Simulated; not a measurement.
# Charge state 0 of H_i (bond centre, by O) in MgO (Fm-3m)

Wanted: the geometry of H_i (bond centre, by O) at charge 0 in MgO (Fm-3m), and the states that it brings. We take a cell of 32 host atoms with 1 H put in.

Program: an electronic-structure code. Level of theory: plane-wave PAW DFT, LDA; relaxation and single points of a defect supercell. Results are calculated unless marked as measured.

### 1. The structure

The cell holds 33 atoms: 16 Mg, 16 O and 1 H. Its edges and angles: a = 7.206 Å, b = 7.206 Å, c = 7.206 Å, α = 109.5°, β = 109.5°, γ = 109.5°. It derives from MgO (space group Fm-3m). Nearest the centre at fractional (0.375, 0.375, 0.500): H33 at 0.00 Å, Mg6 at 1.04 Å, O27 at 1.04 Å, Mg10 at 2.33 Å, O21 at 2.33 Å, O23 at 2.33 Å, O18 at 2.33 Å, Mg7 at 2.33 Å.

The host's dielectric constants go in as inputs: 3.24 for the electrons alone, 10.37 with the ions, from a response run on this crystal (DFPT, PBEsol) at that run's own cell.

The cell's shortest repeat is 7.2 Å.

The total moment is held at 1 μB.

### 2. Relaxation, LDA

Each atom starts 0.05 Å or so off its site in a random direction: a symmetric start keeps its symmetry, and would miss off-centre moves and Jahn–Teller distortions. Forces are taken at the zone centre alone. The electron count is odd, so at least one spin is unpaired; this run locks the moment at 1 μB.

Contents of q0_M1.relax/input.yaml:

```yaml
crystal:
  lattice:
    - [-4.16059309, 4.16059309, 4.16059309]
    - [4.16059309, -4.16059309, 4.16059309]
    - [4.16059309, 4.16059309, -4.16059309]
  atoms:
    - { symbol: Mg, position: [0.0, 0.0, 0.0] }
    - { symbol: Mg, position: [0.0, 0.25, 0.75] }
    - { symbol: Mg, position: [0.0, 0.5, 0.5] }
    - { symbol: Mg, position: [0.0, 0.75, 0.25] }
    - { symbol: Mg, position: [0.25, 0.0, 0.75] }
    - { symbol: Mg, position: [0.25, 0.25, 0.5] }
    - { symbol: Mg, position: [0.25, 0.5, 0.25] }
    - { symbol: Mg, position: [0.25, 0.75, 0.0] }
    - { symbol: Mg, position: [0.5, 0.0, 0.5] }
    - { symbol: Mg, position: [0.5, 0.25, 0.25] }
    - { symbol: Mg, position: [0.5, 0.5, 0.0] }
    - { symbol: Mg, position: [0.5, 0.75, 0.75] }
    - { symbol: Mg, position: [0.75, 0.0, 0.25] }
    - { symbol: Mg, position: [0.75, 0.25, 0.0] }
    - { symbol: Mg, position: [0.75, 0.5, 0.75] }
    - { symbol: Mg, position: [0.75, 0.75, 0.5] }
    - { symbol: O, position: [0.0, 0.0, 0.5] }
    - { symbol: O, position: [0.0, 0.25, 0.25] }
    - { symbol: O, position: [0.0, 0.5, 0.0] }
    - { symbol: O, position: [0.0, 0.75, 0.75] }
    - { symbol: O, position: [0.25, 0.0, 0.25] }
    - { symbol: O, position: [0.25, 0.25, 0.0] }
    - { symbol: O, position: [0.25, 0.5, 0.75] }
    - { symbol: O, position: [0.25, 0.75, 0.5] }
    - { symbol: O, position: [0.5, 0.0, 0.0] }
    - { symbol: O, position: [0.5, 0.25, 0.75] }
    - { symbol: O, position: [0.5, 0.5, 0.5] }
    - { symbol: O, position: [0.5, 0.75, 0.25] }
    - { symbol: O, position: [0.75, 0.0, 0.75] }
    - { symbol: O, position: [0.75, 0.25, 0.5] }
    - { symbol: O, position: [0.75, 0.5, 0.25] }
    - { symbol: O, position: [0.75, 0.75, 0.0] }
  supercell: [1, 1, 1]
  defects: [{ interstitial: { symbol: H, position: [0.375, 0.375, 0.5] } }]
basis:
  ecutwfc: 420
  xc_grid: 2
hamiltonian:
  xc: lda
  pseudopotentials: { kind: paw, paw: { folder: soft_1 }, xc_functional: pbe }
kpoints:
  mp_grid: { grid: [1, 1, 1] }
magnetization:
  spin_polarized: true
  initial_magnetization: 1
  spin_locking: { lock_magnetization: hard }
scf:
  occupations: { method: fixed }
  max_iter: 100
output:
  forces: true
  charged_corrections: { epsilon: 3.24, static_epsilon: 10.37 }
relax:
  f_tol: 0.01
  max_steps: 80
  random_displacement: { amplitude: 0.05, seed: 5931 }
checkpoint:
  write: "../q0_M1.relax.run"
  compress: false
  write_wavefunctions: true
  write_every: 100000
```

Command:

```bash
dft run input.yaml --threads 8 --pin off --max-ram 15073MiB --backend cpu --events-out ev --progress --plain --runs-dir out
```

Numbers of over 12 decimals in the logs are rounded to 6 here.

What it wrote:

```text
[... repeated set-up lines and file paths are left out, and long positions are rounded to six places ...]
Engine: dft, x86_64-unknown-linux-gnu
Pseudopotentials: kind: paw
Pseudopotential: Mg, paw, valence charge 10, recommended cutoff 420 eV (normal), soft_1/Mg.paw
Pseudopotential: O, paw, valence charge 6, recommended cutoff 420 eV (normal), soft_1/O.paw
Pseudopotential: H, paw, valence charge 1, recommended cutoff 420 eV (normal), soft_1/H.paw
Functional definition: SPW92
  exchange = slater_x
  correlation = pw_c
Crystal: 33 atoms, lattice volume = 288.088 Å³
Basis set: ecut = 420 eV, 5481 PW (Γ), exchange–correlation on 100×100×100 points (8 copies of the dense FFT grid, shifted against one another)
Bands: 162, of which v1, the nominal top of the filled ones, is band 129 counted from 1 (128 counted from 0)
Symmetry: 1 space group operations
k-points: 1
Non-local potential: Mg, projectors of the file, l = 0: 3, l = 1: 2, l = 2: 1
Non-local potential: O, projectors of the file, l = 0: 2, l = 1: 2, l = 2: 1
Non-local potential: H, projectors of the file, l = 0: 2, l = 1: 1
PAW form: soft (Blöchl's): semilocal exchange-correlation on the pseudo side does not see the compensation charge
PAW frozen core: Mg, regenerated for the run's functional, and the local potential with it (the file was generated under x = pbe(κ = 0.804, μ = 0.219515), c = pbe(β = 0.066725))
PAW frozen core: O, regenerated for the run's functional, and the local potential with it (the file was generated under x = pbe(κ = 0.804, μ = 0.219515), c = pbe(β = 0.066725))
PAW one-centre angular grid: Mg, 110 points (default); XC on 64 Gauss nodes
PAW one-centre angular grid: O, 110 points (default); XC on 64 Gauss nodes
PAW one-centre angular grid: H, 110 points (default); XC on 64 Gauss nodes
Initial density: superposition of atomic densities (chi_scale 0.1, normalization cell, long waves kept (reshape's long-wave potential 0.04 eV rms))
Starting moments: Σ|m| = 1 μB on 33 of 33 sites
Initial wavefunctions: pseudopotential atomic-orbital guess
Functional: x = slater, c = lda
SCF iter   1: F=—  HF=-39368.826018 eV  |F-HF|=—  |Δ(HF+E_count)|=         —  Δρ=3.83e-2 (↑3.19e-2 ↓3.83e-2)  dr2=8.46e0  dr2_m=3.34e-2  M=1.000 μB ∫|m|=1.002 μB  β_m=0.30  ethr=3.10e-3  ⟨swp⟩=5.0  Hψ=988  notcnv=0  defer=64
preconditioner: auto → Resta (q_TF=auto, 2.677 Å⁻¹)  ε∞=3.3  [insulator: Δε(μ)=3.269 eV  Ē_g=16.504 eV  n_scr=86 (ndim 8)  ℏωp=24.8 eV  f_vac=0.000  ε∞_Penn≈3.3]
spin=Collinear: Resta preconditioning applied to the charge; magnetization (m = ρ↑ − ρ↓) channel mixes plain (no charge-response kernel on spin).
SCF iter   2: F=—  HF=-39367.860141 eV  |F-HF|=—  |Δ(HF+E_count)|=   9.66e-1  Δρ=2.64e-2 (↑2.19e-2 ↓2.64e-2)  dr2=4.19e0  dr2_m=1.80e-2  M=1.000 μB ∫|m|=1.004 μB  β_m=0.61  ethr=3.10e-3  ⟨swp⟩=3.0  Hψ=359  notcnv=0  defer=63
SCF iter   3: F=—  HF=-39367.491492 eV  |F-HF|=—  |Δ(HF+E_count)|=   3.69e-1  Δρ=5.30e-3 (↑4.90e-3 ↓5.30e-3)  dr2=2.24e-1  dr2_m=6.05e-4  M=1.000 μB ∫|m|=1.014 μB  β_m=0.63  ethr=1.63e-3  ⟨swp⟩=3.5  Hψ=546  notcnv=0  defer=63
SCF iter   4: F=—  HF=-39367.466332 eV  |F-HF|=—  |Δ(HF+E_count)|=   2.52e-2  Δρ=1.53e-3 (↑1.53e-3 ↓1.34e-3)  dr2=1.53e-2  dr2_m=2.54e-4  M=1.000 μB ∫|m|=1.017 μB  β_m=0.68  ethr=8.73e-5  ⟨swp⟩=6.0  Hψ=490  notcnv=0  defer=63
SCF iter   5: F=—  HF=-39367.465846 eV  |F-HF|=—  |Δ(HF+E_count)|=   4.86e-4  Δρ=4.42e-4 (↑3.96e-4 ↓4.42e-4)  dr2=1.14e-3  dr2_m=1.11e-5  M=1.000 μB ∫|m|=1.017 μB  β_m=0.77  ethr=5.95e-6  ⟨swp⟩=3.0  Hψ=401  notcnv=0  defer=63
SCF iter   6: F=—  HF=-39367.466123 eV  |F-HF|=—  |Δ(HF+E_count)|=   2.77e-4  Δρ=2.07e-4 (↑2.07e-4 ↓2.00e-4)  dr2=3.20e-4  dr2_m=4.36e-7  M=1.000 μB ∫|m|=1.017 μB  β_m=0.69  ethr=4.42e-7  ⟨swp⟩=2.0  Hψ=452  notcnv=0  defer=63
SCF iter   7: F=—  HF=-39367.466073 eV  |F-HF|=—  |Δ(HF+E_count)|=   5.01e-5  Δρ=3.15e-5 (↑3.15e-5 ↓3.05e-5)  dr2=6.08e-6  dr2_m=1.19e-7  M=1.000 μB ∫|m|=1.017 μB  β_m=0.78  ethr=1.24e-7  ⟨swp⟩=2.0  Hψ=393  notcnv=0  defer=63
SCF iter   8: F=—  HF=-39367.466074 eV  |F-HF|=—  |Δ(HF+E_count)|=   1.62e-6  Δρ=1.29e-5 (↑1.29e-5 ↓1.23e-5)  dr2=1.05e-6  dr2_m=1.38e-8  M=1.000 μB ∫|m|=1.017 μB  β_m=0.74  ethr=9.73e-10  ⟨swp⟩=4.5  Hψ=1066  notcnv=0
SCF iter   9: F=-39367.466074 eV  HF=-39367.466074 eV  |F-HF|=7.76e-8  |Δ(HF+E_count)|=   4.19e-8  Δρ=3.77e-6 (↑3.55e-6 ↓3.77e-6)  dr2=1.09e-7  dr2_m=6.96e-10  M=1.000 μB ∫|m|=1.017 μB  ethr=4.08e-10  ⟨swp⟩=3.0  Hψ=718  notcnv=0
SCF 1 converged in 9 iterations: F = -39367.466074 eV  dr2 = 1.09e-7
  greatest PAW one-centre occupation: 1.003 electrons in one spin orbital (limit 2), on the Mg atom at site 5 (counted from 0), in its partial waves of l = 1
relax step   1: F+E_penalty+E_count = -39367.46607422 eV  Δ(F+E_penalty+E_count) = +0.000e0 eV  max|allowed force component| = 1.621e1 eV/Å  Δτ_max = 0.0000 Å  (9 SCF iters, dr2 threshold 2.50e-6 eV, accepted)
[... the SCF cycles and remarks between the steps are left out from here to the last step ...]
relax step   2: F+E_penalty+E_count = -39369.50073615 eV  Δ(F+E_penalty+E_count) = -2.035e0 eV  max|allowed force component| = 9.897e0 eV/Å  Δτ_max = 0.0866 Å  (5 SCF iters, dr2 threshold 1.00e-4 eV, accepted)
relax step   3: F+E_penalty+E_count = -39371.25159191 eV  Δ(F+E_penalty+E_count) = -1.751e0 eV  max|allowed force component| = 4.169e0 eV/Å  Δτ_max = 0.1939 Å  (7 SCF iters, dr2 threshold 1.00e-4 eV, accepted)
relax step   4: F+E_penalty+E_count = -39371.71382221 eV  Δ(F+E_penalty+E_count) = -4.622e-1 eV  max|allowed force component| = 1.020e0 eV/Å  Δτ_max = 0.2000 Å  (5 SCF iters, dr2 threshold 1.00e-4 eV, accepted)
relax step   5: F+E_penalty+E_count = -39371.88404668 eV  Δ(F+E_penalty+E_count) = -1.702e-1 eV  max|allowed force component| = 3.598e-1 eV/Å  Δτ_max = 0.2000 Å  (5 SCF iters, dr2 threshold 6.50e-5 eV, accepted)
relax step   6: F+E_penalty+E_count = -39372.00508630 eV  Δ(F+E_penalty+E_count) = -1.210e-1 eV  max|allowed force component| = 3.919e-1 eV/Å  Δτ_max = 0.2000 Å  (6 SCF iters, dr2 threshold 8.09e-6 eV, accepted)
relax step   7: F+E_penalty+E_count = -39372.04774993 eV  Δ(F+E_penalty+E_count) = -4.266e-2 eV  max|allowed force component| = 9.199e-2 eV/Å  Δτ_max = 0.1259 Å  (6 SCF iters, dr2 threshold 1.91e-5 eV, accepted)
relax step   8: F+E_penalty+E_count = -39372.03937566 eV  Δ(F+E_penalty+E_count) = +8.374e-3 eV  max|allowed force component| = 2.677e-1 eV/Å  Δτ_max = 0.0314 Å  (7 SCF iters, dr2 threshold 5.29e-7 eV, rejected (line search))
[...]
SCF iter   2: F=—  HF=-39372.051385 eV  |F-HF|=—  |Δ(HF+E_count)|=   4.14e-6  Δρ=1.55e-4 (↑1.17e-4 ↓1.55e-4)  dr2=5.20e-5  dr2_m=3.49e-6  M=1.000 μB ∫|m|=1.020 μB  β_m=0.62  ethr=4.26e-8  ⟨swp⟩=2.0  Hψ=415  notcnv=0  defer=59
SCF iter   3: F=—  HF=-39372.051366 eV  |F-HF|=—  |Δ(HF+E_count)|=   1.93e-5  Δρ=2.47e-5 (↑2.47e-5 ↓2.24e-5)  dr2=4.18e-6  dr2_m=9.07e-8  M=1.000 μB ∫|m|=1.020 μB  β_m=0.57  ethr=2.02e-8  ⟨swp⟩=2.0  Hψ=383  notcnv=0  defer=58
SCF iter   4: F=—  HF=-39372.051365 eV  |F-HF|=—  |Δ(HF+E_count)|=   8.07e-7  Δρ=5.14e-6 (↑4.96e-6 ↓5.14e-6)  dr2=1.44e-7  dr2_m=1.30e-9  M=1.000 μB ∫|m|=1.020 μB  β_m=0.79  ethr=1.63e-9  ⟨swp⟩=2.0  Hψ=395  notcnv=0  defer=58
iter 5 did not close the SCF: its close was put off for a magnetic moment that had not settled (scf_convergence_deferred on its scf_iter line)
SCF iter   5: F=-39372.051365 eV  HF=-39372.051365 eV  |F-HF|=1.26e-8  |Δ(HF+E_count)|=   1.14e-8  Δρ=1.53e-6 (↑1.53e-6 ↓1.46e-6)  dr2=1.67e-8  dr2_m=3.98e-10  M=1.000 μB ∫|m|=1.020 μB  β_m=0.72  ethr=3.89e-11  ⟨swp⟩=3.5  Hψ=847  notcnv=0
SCF iter   6: F=-39372.051365 eV  HF=-39372.051365 eV  |F-HF|=1.06e-9  |Δ(HF+E_count)|=   3.60e-9  Δρ=5.62e-7 (↑5.62e-7 ↓4.71e-7)  dr2=1.87e-9  dr2_m=9.10e-11  M=1.000 μB ∫|m|=1.020 μB  ethr=6.51e-12  ⟨swp⟩=2.0  Hψ=729  notcnv=0
SCF 11 converged in 6 iterations: F = -39372.051365 eV  dr2 = 1.87e-9
relax step  11: F+E_penalty+E_count = -39372.05136517 eV  Δ(F+E_penalty+E_count) = -7.557e-5 eV  max|allowed force component| = 2.914e-3 eV/Å  Δτ_max = 0.0054 Å  (6 SCF iters, accepted)
NSCF: frozen V_eff on 1 k-points
the band table was solved once a step of the walk had ended and its energy, with any forces and stress, was formed, with the checks that follow a solve (1465 applications of the Hamiltonian). They found nothing against the state; [...]
SCF converged after 6 iterations
Stability checked in part: among states of this total moment the steps that led to this state did not find it unstable. No probe was made; neither looks for a lower state of another moment (fixed_total_moment; see scf.lower_state_search)
Magnetization: 1.0000 μB (129.0000 up, 128.0000 down)
Absolute magnetization: 1.0191 μB (∫|ρ↑−ρ↓|, with the PAW one-centre terms)
Spin contamination: 0.0002 ħ² per cell (⟨S²⟩ above its minimum at these occupations)
Per-site moments (μB) at R_I (Å): [(0.0061676, 0.857028), (0.00904682, 0.851971), (0.00674017, 0.853363), [... 30 left out ...]
Free energy (F): -39372.051365 eV
Harris-Foulkes:  -39372.051365 eV  (|F-HF|=1.06e-9)
Internal energy: -39372.051365 eV  (E = F + TS)
E sigma→0 (E₀):  -39372.051365 eV
Fermi energy:    12.870942 (↑ 12.870942, ↓ 8.224842) eV
--- Per-component energies (eV) ---
  E_band       = -4607.020527
  E_kinetic    = 3922.054549
  E_local      = -26715.498146  (includes V_loc(G=0)·N_el)
  E_nonlocal   = 3992.898685
  E_hartree    = 8831.227891
  E_xc         = -1605.350200
  E_vxc        = -2071.410385  (∫ρ·V_xc dr)
  E_paw        = -6898.064184  (= ΣΔE_a)
  E_vpaw       = -1397.533990  (= ΣTr[D̂ρ^β])
  E_aug_tail   = 0.011883  (compensation charges beyond the density's cutoff)
  E_ewald      = -20903.290257
  E_core_change = 3.958414  (= ΣΔE_core)
  E_smearing   = -0.000000  (= −TS)
  E_closure    = 0.000000  (closes the sum)
  Σ components = -39372.051365   (vs F -39372.051365, Δ=0.00e0)
--- Forces (eV/Å), atoms counted from 1 ---
  atom   1  Mg     0.00163910     0.00187078     0.00175662
  atom   2  Mg     0.00026387    -0.00021724    -0.00004525
  atom   3  Mg    -0.00050897     0.00038853     0.00041163
  atom   4  Mg     0.00011391    -0.00005212    -0.00025468
  atom   5  Mg    -0.00019198     0.00020607    -0.00008259
  atom   6  Mg    -0.00141972    -0.00119975    -0.00123587
  atom   7  Mg    -0.00131997    -0.00088819    -0.00122656
  atom   8  Mg    -0.00021728    -0.00004749     0.00010165
  atom   9  Mg     0.00030342    -0.00064383     0.00031080
  atom  10  Mg    -0.00120685    -0.00127995    -0.00142796
  atom  11  Mg     0.00039324     0.00035444    -0.00056158
  atom  12  Mg    -0.00023784    -0.00018395    -0.00023891
  atom  13  Mg    -0.00008583     0.00019161    -0.00021395
  atom  14  Mg    -0.00004938    -0.00020551     0.00023974
  atom  15  Mg    -0.00009596    -0.00038771    -0.00011205
  atom  16  Mg    -0.00021821    -0.00019331    -0.00033187
  atom  17  O      0.00002373    -0.00003149    -0.00030838
  atom  18  O      0.00093841     0.00084180     0.00083675
  atom  19  O     -0.00002318    -0.00027437    -0.00006613
  atom  20  O     -0.00060537    -0.00009668     0.00001710
  atom  21  O      0.00143644     0.00081316     0.00141860
  atom  22  O      0.00104590     0.00104975     0.00085675
  atom  23  O      0.00055105     0.00009633     0.00030455
  atom  24  O      0.00050822     0.00032504     0.00006067
  atom  25  O     -0.00037096     0.00007573     0.00009207
  atom  26  O      0.00008547     0.00050919     0.00031460
  atom  27  O      0.00120948     0.00166489     0.00114639
  atom  28  O      0.00008980     0.00025326     0.00056513
  atom  29  O      0.00004813    -0.00053565     0.00004558
  atom  30  O      0.00029882     0.00048524     0.00014228
  atom  31  O      0.00021626     0.00017962     0.00059568
  atom  32  O     -0.00002800    -0.00014781    -0.00055232
  atom  33  H     -0.00257807    -0.00291420    -0.00255049
  max |Σ_I F_I| component: 8.02e-6 eV/Å
--- Band table (eV) ---
  k-point 0 ↑: bands = ["-63.3021", "-63.3012", "-63.3011", "-63.1061", [... 154 left out ...] "20.1863", "21.2116", "21.2117", "21.2611"]
  k-point 0 ↓: bands = ["-63.2923", "-63.2914", "-63.2914", "-63.0986", [... 154 left out ...] "20.2591", "21.2877", "21.2878", "21.3412"]
--- Relaxed structure (11 steps of the walk, 10 accepted, 0 SCFs on fresh bases) ---
  F+E_penalty+E_count = -39372.05136517 eV   max|allowed force component| = 2.914e-3 eV/Å
  atoms:
    - { symbol: Mg, position: [0.003847, 0.003540, 0.006542] }
    - { symbol: Mg, position: [-0.001953, 0.249124, 0.753360] }
    - { symbol: Mg, position: [0.002437, 0.501115, 0.504117] }
    - { symbol: Mg, position: [-0.001953, 0.750359, 0.252126] }
    - { symbol: Mg, position: [0.249432, -0.002262, 0.753359] }
    - { symbol: Mg, position: [0.237349, 0.237044, 0.515141] }
    - { symbol: Mg, position: [0.237351, 0.512138, 0.240045] }
    - { symbol: Mg, position: [0.249433, 0.750359, 0.000740] }
    - { symbol: Mg, position: [0.501424, 0.002129, 0.504117] }
    - { symbol: Mg, position: [0.512448, 0.237044, 0.240043] }
    - { symbol: Mg, position: [0.501424, 0.501116, 0.005131] }
    - { symbol: Mg, position: [0.500626, 0.755487, 0.758488] }
    - { symbol: Mg, position: [0.750666, -0.002262, 0.252126] }
    - { symbol: Mg, position: [0.750667, 0.249124, 0.000740] }
    - { symbol: Mg, position: [0.755795, 0.500317, 0.758488] }
    - { symbol: Mg, position: [0.755796, 0.755488, 0.503319] }
    - { symbol: O, position: [-0.003186, -0.003494, 0.503868] }
    - { symbol: O, position: [0.005709, 0.254148, 0.257150] }
    - { symbol: O, position: [-0.003186, 0.500865, -0.000493] }
    - { symbol: O, position: [0.000403, 0.750481, 0.753484] }
    - { symbol: O, position: [0.254450, 0.005384, 0.257143] }
    - { symbol: O, position: [0.254454, 0.254145, 0.008395] }
    - { symbol: O, position: [0.250354, 0.499306, 0.753741] }
    - { symbol: O, position: [0.250354, 0.750741, 0.502308] }
    - { symbol: O, position: [0.501174, -0.003494, -0.000493] }
    - { symbol: O, position: [0.499614, 0.250047, 0.753741] }
    - { symbol: O, position: [0.512638, 0.512338, 0.515330] }
    - { symbol: O, position: [0.499615, 0.750740, 0.253048] }
    - { symbol: O, position: [0.750789, 9.452616929795537e-5, 0.753483] }
    - { symbol: O, position: [0.751047, 0.250046, 0.502307] }
    - { symbol: O, position: [0.751047, 0.499306, 0.253048] }
    - { symbol: O, position: [0.750791, 0.750482, 0.003098] }
    - { symbol: H, position: [0.370344, 0.370025, 0.373038] }
```

Elapsed: 14 s, on 8 threads of Intel Xeon at 2.80GHz (Skylake/Cascade Lake), shared host; peak memory 0.63 GiB; 79 s of CPU time.

The steps of the relaxation:

```
step  energy less that of the first step (eV)  largest force component (eV/Å)
   1                                   0.0000                         16.2122
   2                                  -2.0347                          9.8966
   3                                  -3.7855                          4.1686
   4                                  -4.2477                          1.0195
   5                                  -4.4180                          0.3598
   6                                  -4.5390                          0.3919
   7                                  -4.5817                          0.0920
   8                                  -4.5733                          0.2677
   9                                  -4.5843                          0.0424
  10                                  -4.5852                          0.0118
  11                                  -4.5853                          0.0029
```

Relaxation step 8 was tried and not accepted.

The atoms that moved most (Å, from the sites as typed, ahead of the random displacement, the mean shift of all atoms taken out):

```
atom      dx      dy      dz  length
 H33  -0.527  -0.527   0.482   0.887
 Mg6   0.064   0.064  -0.176   0.198
Mg10  -0.145   0.064   0.033   0.162
 Mg7   0.064  -0.145   0.033   0.162
 O27   0.065   0.065   0.034   0.098
Mg15   0.015   0.058  -0.016   0.062
Mg12   0.058   0.015  -0.016   0.062
 O17   0.017   0.017  -0.050   0.056
```

The relaxed structure:

```xyz
33
Lattice="-4.1606 4.1606 4.1606 4.1606 -4.1606 4.1606 4.1606 4.1606 -4.1606" Properties=species:S:1:pos:R:3 pbc="T T T"
Mg    0.0259    0.0285    0.0035
Mg    4.1791    2.0898   -2.1061
Mg    4.1722    0.0226   -0.0023
Mg    4.1791   -2.0811    2.0648
Mg    2.0872    4.1816   -2.1060
Mg    2.1420    2.1446   -0.1695
Mg    2.1420   -0.1445    2.1196
Mg    2.0872   -2.0811    4.1566
Mg    0.0201    4.1748   -0.0023
Mg   -0.1471    2.1446    2.1196
Mg    0.0201    0.0226    4.1498
Mg    4.2161    2.0954    2.0704
Mg   -2.0836    4.1816    2.0648
Mg   -2.0836    2.0898    4.1566
Mg    2.0928    4.2187    2.0704
Mg    2.0928    2.0954    4.1937
O     2.0951    2.0977   -2.1242
O     2.1036    0.0362    0.0113
O     2.0951   -2.0992    2.0727
O     6.2557    0.0142   -0.0108
O     0.0336    2.1061    0.0112
O     0.0336    0.0362    2.0811
O     4.1718    2.1002   -0.0170
O     4.1718    0.0080    2.0752
O    -2.1018    2.0977    2.0727
O     2.0977    4.1744   -0.0170
O     2.1428    2.1453    2.1204
O     2.0977    0.0080    4.1494
O     0.0116    6.2583   -0.0108
O     0.0054    4.1744    2.0752
O     0.0054    2.1002    4.1494
O     0.0116    0.0142    6.2333
H     1.5507    1.5534    1.5283
```

The largest force component ends at 0.0029 eV/Å, within the tolerance of 0.01 eV/Å. The energy fell by 4.59 eV, counted from the randomly displaced start.

Neighbours of H33 at the end:

```
atom  distance (Å)
 O27         1.025
 Mg6         1.893
Mg10         1.893
 Mg7         1.893
 O18         2.216
 O21         2.216
 O22         2.216
 Mg1         2.641
```

[end of part 1 of 2]

[Logs are printed without paths, hosts, clocks, repeated set-up lines and the standing remarks that a program may print on its own settings, such as how far it seeks lower states.]

[Hosts, paths, dates, database ids (printed as entryN), source tags and the programs' standing remarks are cut or masked in the printed files.]

[A defect's name tells the site on which it was built; relaxed atoms can leave that site.]

[For some hosts the program warned that the k-mesh of the response run may be too coarse for force constants and the static dielectric constant; such warnings are not shown here.]
